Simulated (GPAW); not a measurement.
# CdTe: what the settings do to the optical spectrum, part 2 of 2

Settings are changed, step by step, from a base run on CdTe. The cell comes from an older database entry, whose edges can differ from later determinations, mostly by under a per cent.

GPAW 26.7.0; DFT, LDA, plane-wave PAW (GPAW data sets), scalar-relativistic, RPA, optical limit.

So far. Step 7 (Scissors of 1.2 eV): ε∞ goes from 11.2 to 7.57, at about the same cost with the bands' step included (this step alone took 13 s, against 13 s).

The database entry behind the starting cell differs from later determinations by our own check (an axis about 1.1 % short against later determinations), so it need not match the best structure at ambient conditions.

**8. Scissors of 1.6 eV (continued)**

The Im ε has structure finer than the step of the table below, so its rows give means over 0.5 eV, whole bins alone (the curve runs from 0 to 14.0 eV). Peaks (eV: height): base run 0.62: 6.02, 1.59: 4.49, 2.47: 7.00, 3.30: 8.04, 4.29: 12.7, 5.08: 9.10; scissors of 1.6 eV 2.21: 6.20, 3.18: 4.61, 4.07: 7.05, 4.89: 8.12, 5.87: 12.8, 6.66: 9.22.

The runs together. Table of Im ε by photon energy; means over each step:

| photon energy (eV) | base run | scissors of 1.6 eV |
| --- | --- | --- |
| 0.5 | 3.51 | 0.0580 |
| 1.0 | 1.53 | 0.147 |
| 1.5 | 3.00 | 0.396 |
| 2.0 | 3.74 | 2.92 |
| 2.5 | 6.34 | 2.34 |
| 3.0 | 6.99 | 2.67 |
| 3.5 | 6.62 | 3.19 |
| 4.0 | 8.07 | 6.57 |
| 4.5 | 10.3 | 6.66 |
| 5.0 | 8.48 | 7.04 |
| 5.5 | 6.81 | 6.99 |
| 6.0 | 5.51 | 11.2 |
| 6.5 | 4.90 | 8.30 |
| 7.0 | 3.65 | 7.63 |
| 7.5 | 3.10 | 5.57 |
| 8.0 | 2.24 | 5.16 |
| 8.5 | 1.68 | 4.04 |
| 9.0 | 1.47 | 3.32 |
| 9.5 | 1.28 | 2.43 |
| 10.0 | 1.14 | 1.83 |
| 10.5 | 0.900 | 1.52 |
| 11.0 | 0.923 | 1.37 |
| 11.5 | 0.959 | 1.23 |
| 12.0 | 0.668 | 0.949 |
| 12.5 | 0.648 | 0.935 |
| 13.0 | 0.743 | 1.01 |
| 13.5 | 0.651 | 0.747 |

ε∞ goes from 11.2 to 7.00, at about the same cost with the bands' step included (this step alone took 13 s, against 13 s).

**9. Scissors of 2 eV**

Contents of df.py:

```python
from gpaw.response.df import DielectricFunction

df = DielectricFunction('full.gpw', frequencies={'type': 'nonlinear', 'domega0': 0.03, 'omega2': 8},
                        ecut=50,
                        eta=0.15,
                        nbands=58,
                        eshift=2.0,
                        txt='df.txt')
for direction in ['x']:
    df.get_dielectric_function(xc='RPA', direction=direction, filename=f'df_{direction}.csv')
```

Started as:

```bash
$ OMP_NUM_THREADS=1 python df.py
```

Numbers of over 12 decimals in the logs are rounded to 6 here.

Output:

```text
Using integrator: PointIntegrator
NonLinearFrequencyDescriptor(from 0.000 to 54.352 eV, 476 points)
Nonperiodic BCs:  [False False False]
Using integrator: PointIntegrator
NonLinearFrequencyDescriptor(from 0.000 to 54.352 eV, 476 points)
Nonperiodic BCs:  [False False False]

Calculating chi0 body with:
    Ground state adapter containing:
    Number of spins: 1
    Number of kpoints: 729
    Number of irreducible kpoints: 35
    Number of completely occupied states: 9
    Number of partially occupied states: 9

    Linear response parametrization:
    q_c: [0.0, 0.0, 0.0]
[...]
Calculating chi0 optical extensions with:
    Ground state adapter containing:
    Number of spins: 1
    Number of kpoints: 729
    Number of irreducible kpoints: 35
    Number of completely occupied states: 9
    Number of partially occupied states: 9

    Linear response parametrization:
    Number of frequency points: 476
    Planewave cutoff: 50.0
    Number of bands: 58
    Number of planewaves: 59
    Broadening (eta): 0.15
Integrating chi0 head and wings.

Symmetries of q_c:
    Direct symmetries (Uq -> q): 24
    Indirect symmetries (TUq -> q): 24
In total 48 allowed symmetries.

35 groups of equivalent kpoints. 95.198903% reduction.

Integral kind: spectral function wings
```

The job ended after 13 s (1 thread of Arm Neoverse V1, shared host; peak memory 0.3 GiB).

Numbers from this step:

```
electronic dielectric constant ε∞, mean over x, y and z (by symmetry where fewer were run) : 6.538
main peak of Im epsilon, first axis                                                        : 6.293 eV
```

The Im ε has structure finer than the step of the table below, so its rows give means over 0.25 eV, whole bins alone (the curve runs from 0 to 14.0 eV). Peaks (eV: height): base run 0.619: 6.02, 1.591: 4.49, 2.470: 7.00, 3.302: 8.04, 4.290: 12.7, 5.077: 9.10; scissors of 2 eV 2.624: 6.13, 3.594: 4.54, 4.470: 7.05, 5.318: 8.09, 6.282: 12.8, 7.097: 9.22.

The runs together. The Im ε by photon energy; means over each step:

| photon energy (eV) | base run | scissors of 2 eV |
| --- | --- | --- |
| 0.25 | 0.866 | 0.0189 |
| 0.50 | 3.99 | 0.0391 |
| 0.75 | 3.65 | 0.0622 |
| 1.00 | 1.25 | 0.0905 |
| 1.25 | 1.36 | 0.128 |
| 1.50 | 3.52 | 0.184 |
| 1.75 | 2.89 | 0.280 |
| 2.00 | 3.21 | 0.488 |
| 2.25 | 6.46 | 1.16 |
| 2.50 | 6.52 | 4.19 |
| 2.75 | 5.87 | 3.79 |
| 3.00 | 7.10 | 1.38 |
| 3.25 | 7.72 | 1.46 |
| 3.50 | 6.33 | 3.59 |
| 3.75 | 5.76 | 2.99 |
| 4.00 | 7.62 | 3.30 |
| 4.25 | 12.0 | 6.53 |
| 4.50 | 10.4 | 6.58 |
| 4.75 | 7.62 | 5.98 |
| 5.00 | 8.68 | 7.16 |
| 5.25 | 8.71 | 7.81 |
| 5.50 | 6.69 | 6.43 |
| 5.75 | 5.41 | 5.85 |
| 6.00 | 5.54 | 7.70 |
| 6.25 | 5.44 | 12.1 |
| 6.50 | 4.77 | 10.5 |
| 6.75 | 4.53 | 7.73 |
| 7.00 | 3.53 | 8.80 |
| 7.25 | 3.30 | 8.85 |
| 7.50 | 3.21 | 6.81 |
| 7.75 | 2.50 | 5.51 |
| 8.00 | 2.28 | 5.64 |
| 8.25 | 1.91 | 5.54 |
| 8.50 | 1.68 | 4.89 |
| 8.75 | 1.48 | 4.63 |
| 9.00 | 1.48 | 3.64 |
| 9.25 | 1.41 | 3.40 |
| 9.50 | 1.26 | 3.32 |
| 9.75 | 1.21 | 2.59 |
| 10.00 | 1.19 | 2.36 |
| 10.25 | 0.945 | 1.99 |
| 10.50 | 0.908 | 1.74 |
| 10.75 | 0.886 | 1.54 |
| 11.00 | 0.925 | 1.54 |
| 11.25 | 0.976 | 1.46 |
| 11.50 | 0.977 | 1.31 |
| 11.75 | 0.829 | 1.26 |
| 12.00 | 0.645 | 1.23 |
| 12.25 | 0.628 | 0.984 |
| 12.50 | 0.649 | 0.940 |
| 12.75 | 0.677 | 0.922 |
| 13.00 | 0.761 | 0.958 |
| 13.25 | 0.713 | 1.01 |
| 13.50 | 0.652 | 1.01 |
| 13.75 | 0.596 | 0.868 |

ε∞ goes from 11.2 to 6.54, at about the same cost with the bands' step included (this step alone took 13 s, against 13 s).

**10. The ladder**

Times include the step that made the bands; memory is that of the last step alone.

Times are for 1 thread of Arm Neoverse V1, shared host. Results by setting:

| no. | run | electronic dielectric constant ε∞, mean over x, y and z (by symmetry where fewer were run) | time | memory (GiB) |
| --- | --- | --- | --- | --- |
| 1 | dielectric function, RPA | 11.17 | 2 min | 0.3 |
| 2 | scissors of 0.4 eV | 9.385 | 2 min | 0.3 |
| 3 | scissors of 0.8 eV | 8.319 | 2 min | 0.3 |
| 4 | scissors of 1.2 eV | 7.569 | 2 min | 0.3 |
| 5 | scissors of 1.6 eV | 6.999 | 2 min | 0.3 |
| 6 | scissors of 2 eV | 6.538 | 2 min | 0.3 |

**11. Outcome**

* electronic dielectric constant ε∞, mean over x, y and z (by symmetry where fewer were run) (RPA): 11.2

In words: ε∞ moves most in “scissors of 2 eV” (-41 %), “scissors of 1.6 eV” (-37 %) and “scissors of 1.2 eV” (-32 %). On the mesh the gap is 0.61 eV and the least direct gap 0.61 eV. Across the runs of step 10 the electronic dielectric constant ε∞, mean over x, y and z (by symmetry where fewer were run) runs from 6.54 (scissors of 2 eV) to 11.2 (dielectric function, RPA). Excitons and phonon-assisted transitions are missing; LDA gaps are as a rule too small, which pulls the onset down and ε∞ up. Spin-orbit coupling is left out although heavy atoms are present. In this version of GPAW the matrix elements of the optical limit are incomplete, which can lower ε − 1 by up to a tenth where first-row anions or d states rule, and shift it by more in d metals. In the base run the sum runs over mesh points 0.19 Å⁻¹ apart with no interpolation, so peaks are partly noise of the mesh; over so small a direct gap single mesh points weigh heavily, so ε∞, n and their changes from run to run can be far off.

[Machine, clock and banner lines and Python warnings are left out of the logs.]

[Logs are printed without paths, hosts, clocks, repeated set-up lines and the standing remarks that a program may print on its own settings, such as how far it seeks lower states.]

[Hosts, paths, dates, database ids (printed as entryN), source tags and the programs' standing remarks are cut or masked in the printed files.]
